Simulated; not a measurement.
# Charge state +1 of V_Mg in MgH2 (P4_2/mnm), part 2 of 2

Aim: the structure, spin and electronic states of V_Mg in MgH2 (P4_2/mnm) with charge +1. The model is a cell of 72 host atoms with 1 Mg taken out.

Plane-wave PAW DFT, PBEsol; relaxation and single points of a defect supercell at fixed charge in a uniform background.

So far. Step 2 (Relaxing the atoms, PBEsol): Among the atoms that came to bonding distance: H34–H54 0.80 Å (from 2.48); H15–H28 0.86 Å (from 2.74).

**3. Single point on the relaxed structure**

Level of this step: plane-wave PAW DFT, PBEsol; single point of a charged defect supercell on the structure relaxed with PBEsol.

The relaxed structure is kept and the sampling changed to a 2×2×2 shifted mesh. This run also reports how far each state near the gap is spread, and the spin density at the nuclei.

The sampling is now a 2×2×2 shifted mesh.

Contents of qp1_M1.point/input.yaml:

```yaml
crystal:
  checkpoint: "../qp1_M1.relax.run"
  host: checkpoint
total_charge: 1
basis:
  ecutwfc: 420
  xc_grid: 2
hamiltonian:
  xc: pbesol
kpoints:
  mp_grid: { grid: [2, 2, 2], shift: [0.5, 0.5, 0.5] }
magnetization:
  spin_polarized: true
  initial_magnetization: 1
  spin_locking: { lock_magnetization: hard }
scf:
  occupations: { method: fermi_dirac, width: 0.01 }
  max_iter: 80
output:
  forces: true
  eigenvalues: true
  charged_corrections:
    epsilon: [4.16, 4.16, 4.21]
    static_epsilon: [11.89, 11.89, 8.5]
    defect_position: [0.5, 0.5, 0.666667]
  eigenstates: { localisation: true }
  populations: true
  efg: {}
  band_densities: [{ bands: [v1, v1] }, { bands: [c1, c1] }]
  write_density: true
  write_potential: true
  volumetric_format: npy
checkpoint:
  read: "../qp1_M1.relax.run"
  write: "../qp1_M1.point.run"
  compress: false
  write_wavefunctions: false
  write_every: 100000
```

Started as:

```
$ dft run input.yaml --threads 4 --pin off --max-ram 7536MiB --backend cpu --events-out ev --progress --plain --runs-dir out
```

Numbers of over 12 decimals in the logs are rounded to 6 here.

Output:

```text
[...]
crystal.checkpoint: the structure is that of <dir>, a `relax` run, at its step 22: its result, under pbesol at a charge of 1 e; 71 atoms read, 0 with a starting moment; crystal.structure_sha256 for this input is
[...]
Crystal: 71 atoms, lattice volume = 723.489 Å³
Basis set: ecut = 420 eV, 14111 PW (Γ), exchange–correlation on 120×120×128 points (8 copies of the dense FFT grid, shifted against one another)
Bands: 210, of which v1, the nominal top of the filled ones, is band 139 counted from 1 (138 counted from 0)
Symmetry: 1 space group operations
[...]
k-points: 4 of 8 (time reversal used)
[...]
Stability of the state it starts from, as read at its close in the collinear treatment: not read negative (Ritz values of 1 − χ₀K, real part plus size of imaginary part, from 1.1 to 1.3, by its mixing steps under no symmetry); [...]
Starting moments: Σ|m| = 1 μB on 71 of 71 sites; this step starts from the density that it was given
[...]
iter 1 solved again at ethr=1.46e-7 eV; its pass at ethr=3.10e-3 eV (dr2=4.04e-4 eV) is discarded
[...]
SCF iter   6: F=-44741.169493 eV  HF=-44741.169493 eV  |F-HF|=1.72e-9  |Δ(HF+E_count)|=   1.36e-8  Δρ=1.62e-7 (↑1.62e-7 ↓1.54e-7)  dr2=1.13e-9  dr2_m=3.04e-11  M=1.000 μB ∫|m|=1.040 μB  ethr=3.45e-12  ⟨swp⟩=6.5  Hψ=6520  notcnv=0
SCF 1 converged in 6 iterations: F = -44741.169493 eV  dr2 = 1.13e-9
[...]
SCF converged after 6 iterations
[...]
Magnetization: 1.0000 μB (139.0000 up, 138.0000 down)
Absolute magnetization: 1.0396 μB (∫|ρ↑−ρ↓|, with the PAW one-centre terms)
[...]
Per-site moments (μB) at R_I (Å): [(0.000933094, 0.793369), (0.000780133, 0.788965), (0.0035306, 0.778919), [... 68 left out ...]
Free energy (F): -44741.169493 eV
[...]
Internal energy: -44741.169493 eV  (E = F + TS)
E sigma→0 (E₀):  -44741.169493 eV
Fermi energy:    4.399786 (↑ 4.652550, ↓ 3.334784) eV
[...]
--- Forces (eV/Å), atoms counted from 1 ---
  atom   1  Mg    -0.00229841    -0.00130295     0.00112677
  atom   2  Mg     0.00558082     0.00200649    -0.00562657
  [... 12 atoms left out ...]
  atom  15  H     -0.00692670     0.01087871     0.00440829
  [... 12 atoms left out ...]
  atom  28  H     -0.00073742    -0.00075022     0.01191317
  [... 4 atoms left out ...]
  atom  33  H      0.00041139     0.00689022    -0.00963023
  atom  34  H      0.00114529     0.00881139    -0.01376752
  atom  35  H     -0.00238867    -0.00586264     0.00676321
  [... 12 atoms left out ...]
  atom  48  H      0.00358528    -0.00012514    -0.00439824
  [... 5 atoms left out ...]
  atom  54  H     -0.01022991    -0.00357334    -0.00185469
  [... 1 atom left out ...]
  atom  56  Mg     0.00009857    -0.01037242    -0.00947358
  [... 5 atoms left out ...]
  atom  62  Mg     0.00586712     0.00155235    -0.00067642
  [... 7 atoms left out ...]
  atom  70  H     -0.00508600     0.00224164     0.00115232
  [... 1 atom left out ...]
  max |Σ_I F_I| component: 2.01e-5 eV/Å
--- PAW observables at the nuclei: V_zz in 10²¹ V/m², potentials from the cell's mean, atoms counted from 1 ---
  [... 28 lines on atoms farther from the defect left out ...]
  atom  15  H  V_zz =    +1.632122   η = 0.2053   by run symmetry: allowed
            electrostatic potential = -36.410971 V   contact ρ = 2.784392 e/Å³   contact ρ_s (e/Å³): all electrons +0.132104, valence +0.132379
  [... 24 lines on atoms farther from the defect left out ...]
  atom  28  H  V_zz =    +1.548201   η = 0.0846   by run symmetry: allowed
[...]
atom  33  H  V_zz =    -0.537296   η = 0.5856   by run symmetry: allowed
[...]
atom  34  H  V_zz =    +2.332966   η = 0.0801   by run symmetry: allowed
[...]
atom  35  H  V_zz =    -0.533149   η = 0.5639   by run symmetry: allowed
[...]
atom  48  H  V_zz =    +0.809884   η = 0.2905   by run symmetry: allowed
[...]
atom  54  H  V_zz =    +2.100358   η = 0.0390   by run symmetry: allowed
[...]
atom  56  Mg V_zz =    -1.660285   η = 0.1285   by run symmetry: allowed
[...]
atom  62  Mg V_zz =    +1.666500   η = 0.8056   by run symmetry: allowed
[...]
atom  70  H  V_zz =    -0.397072   η = 0.6934   by run symmetry: allowed
[...]
F Makov-Payne    = n/a  (the rows are of the electrons' constant alone; dft place-levels tells what screens the charge)
[...]
--- Band table (eV; the first three rows and the last of 8) ---
[...]
[... further k-points left out ...]
--- Löwdin populations: 71 sites ---
  site symbol       q [e]    m [muB]
     0     Mg      8.5683     0.0032
     1     Mg      8.5545     0.0028
  [... 12 atoms left out ...]
    14      H      1.1830     0.1585
  [... 12 atoms left out ...]
    27      H      1.1242     0.1705
  [... 4 atoms left out ...]
    32      H      1.6635     0.0054
    33      H      1.1049     0.0022
    34      H      1.6636     0.0064
  [... 12 atoms left out ...]
    47      H      1.6339     0.0082
  [... 5 atoms left out ...]
    53      H      0.9433     0.0078
  [... 1 atom left out ...]
    55     Mg      8.5748     0.0032
  [... 5 atoms left out ...]
    61     Mg      8.6376     0.0906
  [... 7 atoms left out ...]
    69      H      1.6013     0.0040
  [... 1 atom left out ...]
  spilling = 0.007943 (of n_electrons = 277.000000)
--- Band densities, each state counted as filled ---
  window                                       electrons  max residual (eV)  cut levels
  bands: [v1, v1]                    1.000000 + 1.000000             2.0e-4           0
  bands: [c1, c1]                    1.000000 + 1.000000             2.3e-4           0
```

The job ended after 90 s (4 threads of Arm Neoverse V1, shared host; peak memory 3.1 GiB).

In the SCF lines HF is the Harris–Foulkes energy and dr2 the Hartree energy of the density residual, in eV; the loop may stop once dr2 is under the threshold and the program's other checks hold. Hψ counts applications of the Hamiltonian.

Under PBEsol at a 2×2×2 shifted mesh the largest force component on this structure is 0.02 eV/Å.

From eigenstates.tsv, first k-point; energies on the run's zero. The participation number counts the atoms that a state is spread over, of 71; bands count from 0.

| spin | band | energy (eV) | occupation | participation | largest share on | share |
| --- | --- | --- | --- | --- | --- | --- |
| down | 132 | 1.336 | 1.00 | 35.4 | H59 | 0.06 |
| down | 133 | 1.386 | 1.00 | 23.5 | H22 | 0.10 |
| down | 134 | 1.470 | 1.00 | 31.1 | H68 | 0.08 |
| down | 135 | 1.522 | 1.00 | 27.7 | H64 | 0.06 |
| down | 136 | 1.678 | 1.00 | 11.3 | H70 | 0.27 |
| down | 137 | 1.880 | 1.00 | 12.8 | H48 | 0.23 |
| down | 138 | 4.827 | 0.00 | 16.0 | H28 | 0.16 |
| down | 139 | 5.451 | 0.00 | 26.7 | Mg56 | 0.11 |
| down | 140 | 5.602 | 0.00 | 63.5 | Mg49 | 0.03 |
| down | 141 | 6.006 | 0.00 | 36.6 | Mg56 | 0.07 |
| down | 142 | 6.155 | 0.00 | 61.5 | H34 | 0.03 |
| up | 133 | 1.374 | 1.00 | 23.6 | H22 | 0.10 |
| up | 134 | 1.458 | 1.00 | 30.5 | H68 | 0.09 |
| up | 135 | 1.512 | 1.00 | 27.5 | H58 | 0.07 |
| up | 136 | 1.661 | 1.00 | 11.4 | H70 | 0.27 |
| up | 137 | 1.864 | 1.00 | 12.9 | H48 | 0.23 |
| up | 138 | 4.027 | 1.00 | 12.1 | H28 | 0.20 |
| up | 139 | 5.404 | 0.00 | 24.7 | Mg56 | 0.12 |
| up | 140 | 5.519 | 0.00 | 62.5 | Mg13 | 0.03 |
| up | 141 | 5.859 | 0.00 | 46.5 | Mg62 | 0.04 |
| up | 142 | 6.049 | 0.00 | 37.9 | H34 | 0.07 |
| up | 143 | 6.253 | 0.00 | 55.6 | H52 | 0.03 |

Under PBEsol at the first k-point of a 2×2×2 shifted mesh, the highest filled state is spin up, spread over 12 of 71 atoms, and the lowest empty one, 0.80 eV above it, is spin down, spread over 16 of 71 atoms.

Löwdin populations of the atoms near the centre, and their excess over far atoms of the same element, which can also hold differences between inequivalent host sites (the log counts sites from 0):

| atom | distance from the centre (Å) | electrons | excess |
| --- | --- | --- | --- |
| H54 | 1.38 | 0.943 | -0.728 |
| H28 | 1.57 | 1.124 | -0.547 |
| H34 | 1.63 | 1.105 | -0.566 |
| H15 | 1.64 | 1.183 | -0.488 |
| H70 | 1.90 | 1.601 | -0.070 |
| H48 | 1.95 | 1.634 | -0.037 |
| Mg62 | 2.79 | 8.638 | 0.076 |
| Mg56 | 3.31 | 8.575 | 0.013 |

The atoms' spheres hold 0.15 of the 1 μB, none over 0.02 μB.

Contact couplings A = (2/3) μ0 ge μB gN μN ρs / (2S h), for each element's most abundant magnetic isotope:

| atom | isotope | distance from the centre (Å) | contact spin density (e/Å³) | A (MHz) |
| --- | --- | --- | --- | --- |
| H28 | 1H | 1.57 | 0.140 | 92.6 |
| H15 | 1H | 1.64 | 0.132 | 87.5 |
| Mg62 | 25Mg | 2.79 | 0.807 | -32.8 |
| Mg25 | 25Mg | 3.50 | 0.714 | -29.0 |
| H29 | 1H | 4.53 | 0.0249 | 16.5 |
| Mg7 | 25Mg | 3.64 | 0.325 | -13.2 |
| H17 | 1H | 4.38 | 0.0186 | 12.3 |
| H18 | 1H | 3.97 | 0.0165 | 10.9 |
| Mg13 | 25Mg | 3.59 | 0.267 | -10.8 |
| Mg19 | 25Mg | 5.47 | 0.227 | -9.2 |

Spin density in the ab plane at fractional z = 0.667, through the centre, with atoms of Mg and H within 0.45 Å of it.

Ten even steps from '0' (-0.002 e/Å³) to '9' (0.077 e/Å³), each cell a mean:
```
0000000000000000000000000
0000000000000000000000000
0000000000000000000000000
0000000000000000000000000
0000000000000000000000000
0000000000000000000000000
0000000000000000000000000
0000000000000000000000000
0000000001110000000000000
0000000001110000000000000
0000000000000000000000000
0000000000000000000000000
0000000000000000000000000
0000011353100000000000000
0000013698310000000000000
0000124787310000000000000
0000024565310000000000000
0000012443210000000000000
0000001221100000000000000
0000000010000000000000000
0011100000000000000000000
0011100000000000000000000
0000000000000000000000000
0000000000000000000000000
```
Columns run along a (9.0 Å), rows up along b (9.0 Å). Atoms in or near the plane, at fractional coordinates: Mg at (0.00, 0.00), H at (0.35, 0.41), H at (0.16, 0.15), Mg at (0.00, 0.50), H at (0.35, 0.84), H at (0.16, 0.65), Mg at (0.51, 0.00), H at (0.85, 0.35), H at (0.66, 0.15), H at (0.85, 0.85), H at (0.65, 0.65).

Valence density in the ab plane at fractional z = 0.667, through the centre, with atoms of Mg and H within 0.45 Å of it. It is the smooth field of the valence electrons, not physical close to the nuclei.

Ten steps, logarithmic in the rise over the least value, from '_' (0 e/Å³) to '@' (22 e/Å³), each cell a mean:
```
@@**..______________..++%%%%==________________--%%
==::____________......::====..__________........--
______________..::--::..______________..::--::....
____________..::--==::..______________..--==--..__
____________....::--..________________..::::::..__
____________........____________..............____
______........________________..::....____________
____..::--::..______________..::--::..____________
____..--==::..______________..::--::..____________
......::::..__________________......____________..
##==......____________________________________::**
@@##::________________________________________==%%
@@**..________........________________________--%%
==::__________..::::..__________________........--
______________..::::..________________..::--::..__
______________......__________________..--==--..__
______________________________________..::::::..__
________..____________________________........____
____....::....________________..::....____________
____..----::..______________..::----..____________
____..----::..______________..::----..____________
......::::..____________........::....__________..
**==....______________--****--....____________::++
@@##::______________..**@@@@++________________==%%
```
Columns run along a (9.0 Å), rows up along b (9.0 Å). Atoms in or near the plane, at fractional coordinates: Mg at (0.00, 0.00), H at (0.35, 0.41), H at (0.16, 0.15), Mg at (0.00, 0.50), H at (0.35, 0.84), H at (0.16, 0.65), Mg at (0.51, 0.00), H at (0.85, 0.35), H at (0.66, 0.15), H at (0.85, 0.85), H at (0.65, 0.65).

Electrostatic potential energy in the ab plane at fractional z = 0.667, through the centre, with atoms of Mg and H within 0.45 Å of it. With pseudopotentials it is smooth inside the atoms' cores, unlike the true potential.

Ten even steps from '_' (-46 eV) to '@' (8 eV), each cell a mean:
```
__::**%%@@@@@@@@@@@@##::____--%%@@@@@@@@@@@@%%++__
==**%%@@@@@@@@@@@@@@%%**====##%%@@@@@@@@@@@@%%##++
%%%%@@@@@@@@@@@@##**%%%%%%%%%%@@@@@@@@@@%%++##%%%%
@@@@@@@@@@@@@@%%--::%%@@@@@@@@@@@@@@@@@@**..++@@@@
@@@@@@@@@@@@@@%%##**@@@@@@@@@@@@@@@@@@@@%%##%%@@@@
@@@@@@@@@@@@@@@@@@@@@@@@@@@@@@@@@@@@@@@@@@@@@@@@@@
@@@@@@@@@@@@@@@@@@@@@@@@@@@@@@@@@@@@@@@@@@@@@@@@@@
@@@@@@**==%%@@@@@@@@@@@@@@@@@@##--##@@@@@@@@@@@@@@
%%@@%%++..##@@@@@@@@@@@@@@@@@@**--##@@@@@@@@@@@@%%
####%%%%%%@@@@@@@@@@@@@@@@@@@@@@@@@@@@@@@@@@@@%%##
..==##%%@@@@@@@@@@@@@@@@@@@@@@@@@@@@@@@@@@@@%%**::
__..**%%@@@@@@@@@@@@@@@@@@@@@@@@@@@@@@@@@@@@%%==__
__::**%%@@@@@@@@@@@@@@@@@@@@@@@@@@@@@@@@@@@@%%++__
==**%%@@@@@@@@@@**##@@@@@@@@@@@@@@@@@@@@@@@@%%##++
%%%%@@@@@@@@@@%%**##@@@@@@@@@@@@@@@@@@@@%%++##%%%%
@@@@@@@@@@@@@@@@@@@@@@@@@@@@@@@@@@@@@@@@**..**@@@@
@@@@@@@@@@@@@@@@@@@@@@@@@@@@@@@@@@@@@@@@%%##%%@@@@
@@@@@@@@@@@@@@@@@@@@@@@@@@@@@@@@@@@@@@@@@@@@@@@@@@
@@@@@@@@%%@@@@@@@@@@@@@@@@@@@@@@%%@@@@@@@@@@@@@@@@
@@@@@@++--%%@@@@@@@@@@@@@@@@@@%%--**@@@@@@@@@@@@@@
%%@@%%++::%%@@@@@@@@@@@@%%@@@@##::++@@@@@@@@@@@@%%
####%%%%%%@@@@@@@@@@%%%%####%%%%%%@@@@@@@@@@@@%%##
..==##%%@@@@@@@@@@@@%%++..::++%%@@@@@@@@@@@@%%**::
__..**%%@@@@@@@@@@%%##::____::##@@@@@@@@@@@@%%==__
```
Columns run along a (9.0 Å; values clipped at the 3rd and 97th percentile), rows up along b (9.0 Å). Atoms in or near the plane, at fractional coordinates: Mg at (0.00, 0.00), H at (0.35, 0.41), H at (0.16, 0.15), Mg at (0.00, 0.50), H at (0.35, 0.84), H at (0.16, 0.65), Mg at (0.51, 0.00), H at (0.85, 0.35), H at (0.66, 0.15), H at (0.85, 0.85), H at (0.65, 0.65).

From the caveats of place-levels on the PBEsol run of this state at a 2×2×2 shifted mesh, each cut to its opening words:

- charge +1 (1 μB): it parts from the run at its places by a charge that spreads by about 1.9 Å along one vector (1.6 Å or more is wide), by its potential at epsilon [4.16, 4.16, [...]
- charge +1 (1 μB): its alignment with the host at atomic sites is doubtful: the mean over the far sites moves by +0.0636 eV from their farther parts to their nearer, more than [...]
- charge +1 (1 μB): the far atoms show a dipole or second moment of the defect's charge, for which the correction takes or leaves out 0.069 eV: further moments aren't read, and [...]
- charge +1 (1 μB): its displacements don't fall off away from the defect: farther atoms stand 0.036 Å off the host's places

**4. Summary of results**

```
charge                                                                 : +1
total moment                                                           : 1.00 μB, locked in the input
energy gained in the first finished relaxation of this state as set up : 4.96 eV, from the randomly displaced start
largest displacement from the ideal sites                              : 2.20 Å
atoms nearest to the centre                                            : H 1.38, H 1.57, H 1.63, H 1.64, H 1.90, H 1.95 Å
correction by place-levels, image charge and alignment (PBEsol)        : -0.11 eV
highest filled state at the first k-point                              : spin up, spread over 12 of 71 atoms
lowest empty state at the first k-point                                : 0.80 eV above it, spin down, spread over 16 of 71 atoms
largest contact hyperfine coupling                                     : 93 MHz (1H, H28)
```

What this shows: At charge +1 the cell relaxes by 4.96 eV from its start (a figure that depends in part on that start) in its first finished relaxation; after the last one (PBEsol) atoms stand up to 2.20 Å from the ideal sites; at the first k-point the highest filled state is spread over 12 of 71 atoms and the lowest empty one lies 0.80 eV above it. place-levels (PBEsol) holds charge +1 at 1 μB (lowest) and 3 μB (2.31 eV over the lowest), and puts (+1/0) at 0.73 eV above the valence top, with a gap of 3.47 eV. The energy fell by 4.961 eV from the randomly displaced start; against the sites as typed, H54 ends farthest off, by 2.20 Å, once the mean shift is taken out. Against a neutral run at the same places, place-levels reads the difference in charge as wide (1.88 Å where it is widest against the cell, wide from 1.55 Å); the carrier so read can be that of either run. Limits: the images are only 9.0 Å apart; PBEsol makes the gap too small and tends to spread out bound carriers.

[Logs are printed without paths, hosts, clocks, repeated set-up lines and the standing remarks that a program may print on its own settings, such as how far it seeks lower states.]

[Hosts, paths, dates, database ids (printed as entryN), source tags and the programs' standing remarks are cut or masked in the printed files.]

[A defect's name tells the site on which it was built; relaxed atoms can leave that site.]

[For some hosts the program warned that the k-mesh of the response run may be too coarse for force constants and the static dielectric constant; such warnings are not shown here.]
